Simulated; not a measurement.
**Molecular dynamics of amorphous polyisobutylene (as short chains C10H22) at 400 K (64 atoms)**

How do the atoms of amorphous polyisobutylene (as short chains C10H22) at 400 K (64 atoms) move, and what local order do they keep?

Method: Kohn-Sham DFT, PBE+D4, PAW (set soft_2), plane waves.

**1. The starting structure**

The cell holds 64 atoms: 20 C and 44 H. Its edges and angles: a = 8.318 Å, b = 8.318 Å, c = 8.318 Å, α = 90.0°, β = 90.0°, γ = 90.0°. 2 polyisobutylene chains of 2 units with methyl end groups placed at random, at 0.821 g/cm³; overlaps pushed apart, then 20 ps at 800 K with MMFF94 bonds, angles, torsions, charges and radii (Halgren, J. Comput. Chem. 17, 490 (1996)) in harmonic and 12-6 forms. Snapshot after 30 ps at 400 K and fixed volume.

Before any run, some limits are plain. The network of contacts between molecules at the start is that of the classical potential that made the cell. The density was typed from a rule of thumb and may lie off the real one at this temperature. The Brillouin zone is sampled at Γ only, in a cell whose shortest periodic width is 8 Å.

**2. Dynamics at 400 K**

A Nosé–Hoover thermostat steers the temperature while disturbing the dynamics little. The time step is 0.5 fs, short enough for the stretching of bonds to hydrogen.

Input file input.yaml:

```yaml
crystal:
  lattice:
    - [8.31826, 0.0, 0.0]
    - [0.0, 8.31826, 0.0]
    - [0.0, 0.0, 8.31826]
  atoms:
    - { symbol: C, position: [0.59157, 0.16775, 0.10968] }
    - { symbol: C, position: [0.6202, 0.22368, 0.27847] }
    - { symbol: C, position: [0.49929, 0.18242, 0.40448] }
    - { symbol: C, position: [0.55378, 0.22918, 0.57468] }
    - { symbol: C, position: [0.48955, 0.00287, 0.42017] }
    - { symbol: C, position: [0.32445, 0.23996, 0.36434] }
    - { symbol: C, position: [0.27819, 0.4225, 0.36804] }
    - { symbol: C, position: [0.24325, 0.48113, 0.53623] }
    - { symbol: C, position: [0.11578, 0.44314, 0.27597] }
    - { symbol: C, position: [0.40804, 0.53854, 0.28761] }
    - { symbol: H, position: [0.47275, 0.18889, 0.05107] }
    - { symbol: H, position: [0.67221, 0.22166, 0.02189] }
    - { symbol: H, position: [0.634, 0.04851, 0.08954] }
    - { symbol: H, position: [0.73972, 0.16533, 0.30978] }
    - { symbol: H, position: [0.6548, 0.34907, 0.28455] }
    - { symbol: H, position: [0.46753, 0.18477, 0.66097] }
    - { symbol: H, position: [0.67118, 0.18404, 0.60926] }
    - { symbol: H, position: [0.56217, 0.35581, 0.5885] }
    - { symbol: H, position: [0.61612, 0.96128, 0.4362] }
    - { symbol: H, position: [0.4336, 0.94598, 0.5228] }
    - { symbol: H, position: [0.43393, 0.94714, 0.31069] }
    - { symbol: H, position: [0.23739, 0.1646, 0.43309] }
    - { symbol: H, position: [0.28894, 0.21792, 0.2431] }
    - { symbol: H, position: [0.20758, 0.60953, 0.53226] }
    - { symbol: H, position: [0.34301, 0.4648, 0.61019] }
    - { symbol: H, position: [0.1385, 0.41399, 0.5933] }
    - { symbol: H, position: [0.10907, 0.5671, 0.24049] }
    - { symbol: H, position: [0.11789, 0.38275, 0.16266] }
    - { symbol: H, position: [0.01868, 0.41149, 0.35019] }
    - { symbol: H, position: [0.49696, 0.57218, 0.37739] }
    - { symbol: H, position: [0.46713, 0.48085, 0.1863] }
    - { symbol: H, position: [0.35373, 0.64857, 0.25672] }
    - { symbol: C, position: [0.18251, 0.89054, 0.02488] }
    - { symbol: C, position: [0.14193, 0.90402, 0.85711] }
    - { symbol: C, position: [0.98084, 0.97691, 0.82815] }
    - { symbol: C, position: [0.97473, 0.01175, 0.64749] }
    - { symbol: C, position: [0.96707, 0.13726, 0.91252] }
    - { symbol: C, position: [0.83891, 0.86808, 0.88843] }
    - { symbol: C, position: [0.79303, 0.7002, 0.8515] }
    - { symbol: C, position: [0.91906, 0.55869, 0.87106] }
    - { symbol: C, position: [0.65842, 0.64126, 0.97024] }
    - { symbol: C, position: [0.7296, 0.6972, 0.68315] }
    - { symbol: H, position: [0.23106, 0.00519, 0.06529] }
    - { symbol: H, position: [0.08533, 0.86256, 0.09714] }
    - { symbol: H, position: [0.2758, 0.79309, 0.04517] }
    - { symbol: H, position: [0.23365, 0.98076, 0.81029] }
    - { symbol: H, position: [0.15056, 0.79117, 0.78859] }
    - { symbol: H, position: [0.95088, 0.14174, 0.62772] }
    - { symbol: H, position: [0.08983, 0.0096, 0.58512] }
    - { symbol: H, position: [0.87903, 0.96282, 0.58692] }
    - { symbol: H, position: [0.94395, 0.12243, 0.04069] }
    - { symbol: H, position: [0.8639, 0.20746, 0.852] }
    - { symbol: H, position: [0.06494, 0.20989, 0.90219] }
    - { symbol: H, position: [0.84714, 0.86981, 0.02099] }
    - { symbol: H, position: [0.72667, 0.938, 0.88332] }
    - { symbol: H, position: [0.95449, 0.5538, 0.00443] }
    - { symbol: H, position: [0.02246, 0.56985, 0.78194] }
    - { symbol: H, position: [0.88351, 0.43797, 0.82932] }
    - { symbol: H, position: [0.69277, 0.65182, 0.10026] }
    - { symbol: H, position: [0.55462, 0.70702, 0.95058] }
    - { symbol: H, position: [0.63975, 0.50972, 0.96416] }
    - { symbol: H, position: [0.82224, 0.71515, 0.59179] }
    - { symbol: H, position: [0.64516, 0.78692, 0.66032] }
    - { symbol: H, position: [0.67388, 0.57263, 0.64408] }
kpoints:
  mp_grid: { grid: [1, 1, 1] }
hamiltonian:
  xc: pbe
  dispersion: d4
scf:
  occupations: { method: fermi_dirac, width: 0.05 }
output:
  forces: true
md:
  timestep: 0.5
  n_steps: 800
  ensemble: nvt_nose_hoover
  temperature: 400
  initial_velocities: maxwell_boltzmann
  seed: 2996
```

Started as:

```bash
$ dft run input.yaml --threads 4 --pin off --max-ram 8192MiB --backend cpu --events-out ev --progress --plain --runs-dir out
```

Numbers of over 12 decimals in the logs are rounded to 6 here.

Log:

```text
Warning: md: disabling space-group detection — thermal motion breaks the input geometry's symmetry, so no spatial operation reduces the k-mesh or symmetrises the density; time reversal is kept, so that k and −k are solved as one point where they differ and the mesh holds both, and exact exchange and, on two spinor components, a DFT+U term hold to it where the run has them: [...]
Engine: dft, aarch64-unknown-linux-gnu
Pseudopotentials: kind: paw
Pseudopotential: C, paw, valence charge 4, recommended cutoff 420 eV (normal), C.paw
Pseudopotential: H, paw, valence charge 1, recommended cutoff 420 eV (normal), H.paw
Functional definition: PBE
  parameter kappa = 0.804
  parameter beta = 0.066725
  exchange = pbe_x(kappa = kappa, mu = beta*pi^2/3)
  correlation = pbe_c(beta = beta)
Crystal: 64 atoms, lattice volume = 575.569 Å³
Basis set: ecut = 420 eV, 11123 PW (Γ), exchange–correlation on 120×120×120 points (8 copies of the dense FFT grid, shifted against one another)
Bands: 126, of which v1, the nominal top of the filled ones, is band 62 counted from 1 (61 counted from 0)
Symmetry: 1 space group operations
k-points: 1
Non-local potential: C, projectors of the file, l = 0: 2, l = 1: 2, l = 2: 1
Non-local potential: H, projectors of the file, l = 0: 2, l = 1: 1
PAW form: soft (Blöchl's): semilocal exchange-correlation on the pseudo side does not see the compensation charge
PAW one-centre angular grid: C, 110 points (default); XC on 64 Gauss nodes
PAW one-centre angular grid: H, 110 points (default); XC on 64 Gauss nodes
Initial density: superposition of atomic densities (neutral atoms: chi_scale 0, normalization atom), corrected by the library's trained network
Initial wavefunctions: pseudopotential atomic-orbital guess
Functional: x = pbe(κ = 0.804, μ = 0.219515), c = pbe(β = 0.066725)
SCF iter   1: F=—  HF=-5727.636190 eV  |F-HF|=—  |Δ(HF+E_count)|=         —  Δρ=4.39e-3  dr2=1.08e-1  ethr=1.77e-3  ⟨swp⟩=6.0  Hψ=602  notcnv=0  defer=19
preconditioner: auto → Resta (q_TF=auto, 2.112 Å⁻¹)  ε∞=2.2  [insulator: Δε(μ)=5.611 eV  Ē_g=15.600 eV  σ=0.050 eV  W_gap=1.00  n_scr=80 (ndim 8)  ℏωp=17.2 eV  f_vac=0.213  D(μ)=0.00/eV (n_scr^D=0)  ε∞_Penn≈2.2]
SCF iter   2: F=—  HF=-5727.633325 eV  |F-HF|=—  |Δ(HF+E_count)|=   2.86e-3  Δρ=1.86e-3  dr2=2.25e-2  ethr=8.69e-5  ⟨swp⟩=3.0  Hψ=214  notcnv=0  defer=57
SCF iter   3: F=—  HF=-5727.642112 eV  |F-HF|=—  |Δ(HF+E_count)|=   8.79e-3  Δρ=6.62e-4  dr2=3.28e-3  ethr=1.82e-5  ⟨swp⟩=3.0  Hψ=138  notcnv=0  defer=57
SCF iter   4: F=—  HF=-5727.643112 eV  |F-HF|=—  |Δ(HF+E_count)|=   1.00e-3  Δρ=1.63e-4  dr2=2.51e-4  ethr=2.65e-6  ⟨swp⟩=2.0  Hψ=120  notcnv=0  defer=57
SCF iter   5: F=—  HF=-5727.643101 eV  |F-HF|=—  |Δ(HF+E_count)|=   1.09e-5  Δρ=5.43e-5  dr2=2.46e-5  ethr=2.02e-7  ⟨swp⟩=2.0  Hψ=127  notcnv=0  defer=57
SCF iter   6: F=—  HF=-5727.643643 eV  |F-HF|=—  |Δ(HF+E_count)|=   5.42e-4  Δρ=2.01e-5  dr2=2.49e-6  ethr=1.99e-8  ⟨swp⟩=2.0  Hψ=130  notcnv=0  defer=57
SCF iter   7: F=—  HF=-5727.643642 eV  |F-HF|=—  |Δ(HF+E_count)|=   1.07e-6  Δρ=4.28e-6  dr2=1.20e-7  ethr=2.01e-9  ⟨swp⟩=2.0  Hψ=128  notcnv=0  defer=57
SCF iter   8: F=-5727.643642 eV  HF=-5727.643642 eV  |F-HF|=1.31e-8  |Δ(HF+E_count)|=   3.78e-8  Δρ=1.59e-6  dr2=1.93e-8  ethr=5.16e-11  ⟨swp⟩=5.0  Hψ=301  notcnv=0
SCF 1 converged in 8 iterations: F = -5727.643642 eV  dr2 = 1.93e-8
  greatest PAW one-centre occupation: 0.669 electrons in one spin orbital (limit 2), on the C atom at site 32 (counted from 0), in its partial waves of l = 0
md step     0: t =     0.00 fs  T =   400.0 K  F+E_penalty+E_count = -5727.64364227 eV  E_kin = 3.257352 eV  conserved = -5724.38629030 eV  (8 SCF iters)
[... from here on, the SCF cycles and remarks between the steps are left out ...]
md step     1: t =     0.50 fs  T =   413.0 K  F+E_penalty+E_count = -5727.75119079 eV  E_kin = 3.363126 eV  conserved = -5724.38806422 eV  (7 SCF iters, 3 dispersion substeps)
md step     2: t =     1.00 fs  T =   430.2 K  F+E_penalty+E_count = -5727.89433687 eV  E_kin = 3.503389 eV  conserved = -5724.39094021 eV  (7 SCF iters, 3 dispersion substeps)
md step     3: t =     1.50 fs  T =   446.1 K  F+E_penalty+E_count = -5728.02693029 eV  E_kin = 3.633065 eV  conserved = -5724.39383817 eV  (7 SCF iters, 3 dispersion substeps)
md step     4: t =     2.00 fs  T =   455.2 K  F+E_penalty+E_count = -5728.10223990 eV  E_kin = 3.706541 eV  conserved = -5724.39563008 eV  (7 SCF iters, 3 dispersion substeps)
md step     5: t =     2.50 fs  T =   453.7 K  F+E_penalty+E_count = -5728.09051718 eV  E_kin = 3.694753 eV  conserved = -5724.39562881 eV  (4 SCF iters, 3 dispersion substeps)
md step     6: t =     3.00 fs  T =   441.6 K  F+E_penalty+E_count = -5727.98983740 eV  E_kin = 3.595750 eV  conserved = -5724.39386229 eV  (4 SCF iters, 3 dispersion substeps)
md step     7: t =     3.50 fs  T =   421.8 K  F+E_penalty+E_count = -5727.82601451 eV  E_kin = 3.434698 eV  conserved = -5724.39098656 eV  (4 SCF iters, 3 dispersion substeps)
md step     8: t =     4.00 fs  T =   399.6 K  F+E_penalty+E_count = -5727.64269676 eV  E_kin = 3.254287 eV  conserved = -5724.38797205 eV  (3 SCF iters, 3 dispersion substeps)
md step     9: t =     4.50 fs  T =   380.7 K  F+E_penalty+E_count = -5727.48631084 eV  E_kin = 3.100025 eV  conserved = -5724.38574553 eV  (3 SCF iters, 3 dispersion substeps)
md step    10: t =     5.00 fs  T =   369.1 K  F+E_penalty+E_count = -5727.39158639 eV  E_kin = 3.006093 eV  conserved = -5724.38486084 eV  (7 SCF iters, 3 dispersion substeps)
md step    11: t =     5.50 fs  T =   366.8 K  F+E_penalty+E_count = -5727.37283907 eV  E_kin = 2.986816 eV  conserved = -5724.38531200 eV  (4 SCF iters, 3 dispersion substeps)
md step    12: t =     6.00 fs  T =   372.8 K  F+E_penalty+E_count = -5727.42364940 eV  E_kin = 3.036215 eV  conserved = -5724.38665518 eV  (4 SCF iters, 3 dispersion substeps)
md step    13: t =     6.50 fs  T =   384.9 K  F+E_penalty+E_count = -5727.52322456 eV  E_kin = 3.134019 eV  conserved = -5724.38836824 eV  (4 SCF iters, 3 dispersion substeps)
md step    14: t =     7.00 fs  T =   399.5 K  F+E_penalty+E_count = -5727.64443727 eV  E_kin = 3.253417 eV  conserved = -5724.39012785 eV  (4 SCF iters, 3 dispersion substeps)
md step    15: t =     7.50 fs  T =   413.4 K  F+E_penalty+E_count = -5727.75930179 eV  E_kin = 3.366535 eV  conserved = -5724.39181711 eV  (3 SCF iters, 3 dispersion substeps)
md step    16: t =     8.00 fs  T =   423.3 K  F+E_penalty+E_count = -5727.84157561 eV  E_kin = 3.447254 eV  conserved = -5724.39330855 eV  (3 SCF iters, 3 dispersion substeps)
md step    17: t =     8.50 fs  T =   426.6 K  F+E_penalty+E_count = -5727.86949491 eV  E_kin = 3.474177 eV  conserved = -5724.39422999 eV  (4 SCF iters, 3 dispersion substeps)
md step    18: t =     9.00 fs  T =   422.0 K  F+E_penalty+E_count = -5727.83165853 eV  E_kin = 3.436488 eV  conserved = -5724.39399658 eV  (4 SCF iters, 3 dispersion substeps)
md step    19: t =     9.50 fs  T =   410.4 K  F+E_penalty+E_count = -5727.73531672 eV  E_kin = 3.341817 eV  conserved = -5724.39223314 eV  (3 SCF iters, 3 dispersion substeps)
md step    20: t =    10.00 fs  T =   395.4 K  F+E_penalty+E_count = -5727.61090463 eV  E_kin = 3.220214 eV  conserved = -5724.38932951 eV  (7 SCF iters, 3 dispersion substeps)
md step    21: t =    10.50 fs  T =   382.8 K  F+E_penalty+E_count = -5727.50495791 eV  E_kin = 3.116943 eV  conserved = -5724.38656455 eV  (4 SCF iters, 3 dispersion substeps)
md step    22: t =    11.00 fs  T =   377.4 K  F+E_penalty+E_count = -5727.46036394 eV  E_kin = 3.073439 eV  conserved = -5724.38539326 eV  (4 SCF iters, 3 dispersion substeps)
md step    23: t =    11.50 fs  T =   381.5 K  F+E_penalty+E_count = -5727.49466885 eV  E_kin = 3.106664 eV  conserved = -5724.38640096 eV  (4 SCF iters, 3 dispersion substeps)
md step    24: t =    12.00 fs  T =   393.0 K  F+E_penalty+E_count = -5727.59129624 eV  E_kin = 3.200640 eV  conserved = -5724.38898497 eV  (4 SCF iters, 3 dispersion substeps)
[...]
md step   793: t =   396.50 fs  T =   337.8 K  F+E_penalty+E_count = -5728.09058760 eV  E_kin = 2.750998 eV  conserved = -5724.39027824 eV  (4 SCF iters, 3 dispersion substeps)
md step   794: t =   397.00 fs  T =   352.1 K  F+E_penalty+E_count = -5728.20620553 eV  E_kin = 2.866940 eV  conserved = -5724.39220606 eV  (4 SCF iters, 3 dispersion substeps)
md step   795: t =   397.50 fs  T =   368.3 K  F+E_penalty+E_count = -5728.33824977 eV  E_kin = 2.999335 eV  conserved = -5724.39420683 eV  (4 SCF iters, 3 dispersion substeps)
md step   796: t =   398.00 fs  T =   382.8 K  F+E_penalty+E_count = -5728.45565081 eV  E_kin = 3.117633 eV  conserved = -5724.39575476 eV  (3 SCF iters, 3 dispersion substeps)
md step   797: t =   398.50 fs  T =   392.7 K  F+E_penalty+E_count = -5728.53454594 eV  E_kin = 3.198216 eV  conserved = -5724.39658069 eV  (3 SCF iters, 3 dispersion substeps)
md step   798: t =   399.00 fs  T =   396.5 K  F+E_penalty+E_count = -5728.56271256 eV  E_kin = 3.228819 eV  conserved = -5724.39668449 eV  (4 SCF iters, 3 dispersion substeps)
md step   799: t =   399.50 fs  T =   394.0 K  F+E_penalty+E_count = -5728.53978566 eV  E_kin = 3.208850 eV  conserved = -5724.39625418 eV  (4 SCF iters, 3 dispersion substeps)
md step   800: t =   400.00 fs  T =   386.4 K  F+E_penalty+E_count = -5728.47447779 eV  E_kin = 3.146754 eV  conserved = -5724.39552230 eV  (7 SCF iters, 3 dispersion substeps)
SCF converged after 7 iterations
Free energy (F): -5728.474478 eV
Harris-Foulkes:  -5728.474478 eV  (|F-HF|=1.07e-8)
Internal energy: -5728.474478 eV  (E = F + TS)
E sigma→0 (E₀):  -5728.474478 eV
Fermi energy:    0.901124 eV
--- Per-component energies (eV) ---
  E_band       = -856.185036
  E_kinetic    = 2422.633784
  E_local      = -7080.579986  (includes V_loc(G=0)·N_el)
  E_nonlocal   = 610.144845
  E_hartree    = 2530.256907
  E_xc         = -1359.818891
  E_vxc        = -1703.779506  (∫ρ·V_xc dr)
  E_paw        = -2010.164893  (= ΣΔE_a)
  E_vpaw       = -165.055989  (= ΣTr[D̂ρ^β])
  E_aug_tail   = -0.060565  (compensation charges beyond the density's cutoff)
  E_ewald      = -838.062333
  E_disp       = -2.823346  (pairwise vdW)
  E_smearing   = -0.000000  (= −TS)
  E_closure    = -0.000000  (closes the sum)
  Σ components = -5728.474478   (vs F -5728.474478, Δ=0.00e0)
--- Forces (eV/Å), atoms counted from 1 ---
  atom   1  C     -0.72733606    -1.32700691    -1.89588267
  atom   2  C     -0.09699489    -0.43608867     0.66517938
  atom   3  C      0.46892722     0.95389118    -0.31968463
  atom   4  C      0.41928694     0.73389009    -0.18480173
  atom   5  C      0.87190532    -1.66191899     0.83400715
  atom   6  C     -1.85517577     0.99040068    -1.00584932
  atom   7  C      1.56507347     0.21886540    -0.59270935
  atom   8  C      0.89541393    -0.53007030     0.22743616
  atom   9  C     -0.91572886    -0.42475453    -0.53073635
  atom  10  C      0.13567112     0.47917514     0.36800118
  atom  11  H      0.29257531     0.16601818     0.16398903
  atom  12  H     -0.16583326     0.07109807     0.89701938
  atom  13  H     -0.02125959     0.69652443     0.59492065
  atom  14  H      0.68547984    -0.24391644     0.28016542
[...]
atom  63  H     -1.14253166     1.12809158     0.17729188
  atom  64  H     -0.40858154    -0.67663638    -0.43648643
  max |Σ_I F_I| component: 1.21e-4 eV/Å
--- MD trajectory: 800 steps, t = 0.0 → 400.0 fs ---
  final state: T = 386.4 K   F+E_penalty+E_count = -5728.47447779 eV   E_kin = 3.146754 eV
  conserved energy: peak-to-peak 1.379e-2 eV (2.155e-4 eV/atom) over 400.0 fs
```

The job ended after 35 min (4 threads of Arm Neoverse V1, shared host; peak memory 0.56 GiB).

The column dr2 measures how far the density is from self-consistency, as an energy; F and HF (Harris–Foulkes) agree once it is small.

The program notes that it switched symmetry off.

The trajectory, sampled:

```
time (fs)  T (K)  potential (meV/atom)  conserved (meV/atom)
      0.0    400                   0.0                  0.00
     26.5    414                  -1.8                 -0.02
     53.5    458                  -7.9                 -0.11
     80.0    407                  -2.0                 -0.03
    106.5    372                   1.1                 -0.01
    133.5    413                  -6.3                 -0.11
    160.0    425                 -10.7                 -0.14
    186.5    345                  -4.2                 -0.08
    213.5    369                 -10.7                 -0.10
    240.0    370                 -13.6                 -0.09
    266.5    339                 -11.4                 -0.10
    293.5    384                 -17.9                 -0.15
    320.0    342                 -12.2                 -0.15
    346.5    344                 -11.2                 -0.12
    373.5    344                  -9.4                 -0.07
    400.0    386                 -13.0                 -0.14
```

Mean square displacement from the first frame to the last: C 0.89 Å², H 1.9 Å².

The mean square displacement by time lag:

```
time lag (fs)   C (Å²)  H (Å²)
          0.5   2.0e-5  2.4e-4
          8.5  0.00448  0.0391
         17.0   0.0125  0.0867
         25.0   0.0197   0.123
         33.5   0.0293   0.194
         42.0   0.0410   0.258
         50.0   0.0528   0.315
         58.5   0.0657   0.374
         67.0   0.0782   0.398
         75.0   0.0905   0.421
         83.5    0.105   0.450
         91.5    0.119   0.453
        100.0    0.134   0.463
        108.5    0.153   0.484
        116.5    0.171   0.498
        125.0    0.190   0.524
        133.5    0.210   0.552
        141.5    0.229   0.579
        150.0    0.252   0.626
        158.0    0.275   0.669
        166.5    0.299   0.713
        175.0    0.323   0.765
        183.0    0.346   0.808
        191.5    0.371   0.859
        200.0    0.396   0.908
```

The drift taken off is the plain mean over atoms, not the centre of mass, so with hydrogen in the cell the heavy atoms' values at short lags are too large.

Over the second half of 400 fs the temperature averages 352 K with swings of 28 K r.m.s. The conserved energy stays within 0.22 meV/atom, peak to peak. From first frame to last H has the largest mean square displacement, 1.9 Å² at the end; the farthest move is 3.35 Å. The run spans 0.40 ps, too short for its means to be equilibrium values.

**3. Distances and neighbours late in the run**

The g(r) is a mean over the second half; what follows it is taken at the last frame.

Density 0.821 g/cm³, 8.993 Å³ an atom.

Mean of 14 frames. g(r), total and by pair (bins of 0.2 Å):

```
r (Å)  total   H-H   H-C   C-C
 1.00   1.96  0.00  4.56  0.00
 1.20   2.09  0.00  4.86  0.00
 1.40   0.08  0.00  0.00  0.86
 1.60   0.96  0.43  0.00  7.69
 1.80   1.23  2.60  0.00  0.00
 2.00   0.34  0.39  0.35  0.00
 2.20   1.32  0.66  2.36  0.00
 2.40   0.86  1.05  0.44  1.73
 2.60   1.27  1.08  1.13  2.69
 2.80   1.14  0.90  1.55  0.52
 3.00   0.88  0.87  1.03  0.24
 3.20   0.80  0.91  0.72  0.64
 3.40   1.00  0.97  1.12  0.65
 3.60   1.08  1.21  1.08  0.44
 3.80   0.98  1.33  0.68  0.61
 4.00   0.99  1.09  0.89  0.89
```

Bonds by pair of elements; cutoffs follow the first minimum of g(r), held within bounds set by covalent radii, and pairs that aren't listed don't count as bonded:

```
pair A-B  cutoff (Å)  bonds  mean length (Å)  spread (Å)  shortest (Å)  B about A  A about B
     H-C        1.34     44             1.11       0.031          1.02          1        2.2
     C-C        1.85     18             1.57        0.04          1.50        1.8        1.8
```

How many atoms have how many bonded neighbours:

```
element  mean   1   4
      C     4   0  20
      H     1  44   0
```

Bond angles, per cent of each kind in bins of 5°:

```
angle (°)  C-C-H  H-C-H  C-C-C
   95–100    1.9    7.5    0.0
  100–105    9.6   32.5   17.9
  105–110   32.7   30.0   39.3
  110–115   40.4   30.0   21.4
  115–120   15.4    0.0   14.3
  120–125    0.0    0.0    3.6
  125–130    0.0    0.0    3.6
```

Bond angles (no mean is given where the spread exceeds 20°):

```
angle  count  mean (°)  spread (°)
C-C-H     52       110         4.6
H-C-H     40       107         4.3
C-C-C     28       111         5.8
```

First main peaks of g(r), for some of the pairs, lie near 1.8 Å (H-H), 1.1 Å (H-C) and 1.6 Å (C-C). By these cutoffs all C atoms have 4 and all H atoms have 1 bonded neighbour. The C-C-H angle averages 110° with a spread of 5°.

(Part 1 of 2 ends here.)

[Logs are printed without paths, hosts, clocks, repeated set-up lines and the standing remarks that a program may print on its own settings, such as how far it seeks lower states.]

[Hosts, paths, dates, database ids (printed as entryN), source tags and the programs' standing remarks are cut or masked in the printed files.]

[The MMFF94 radii named for the starting cell were scaled by 0.96; in molecules described by MMFF94, hydrogen bound to N, O or S took a small fixed 12-6 site in their place.]
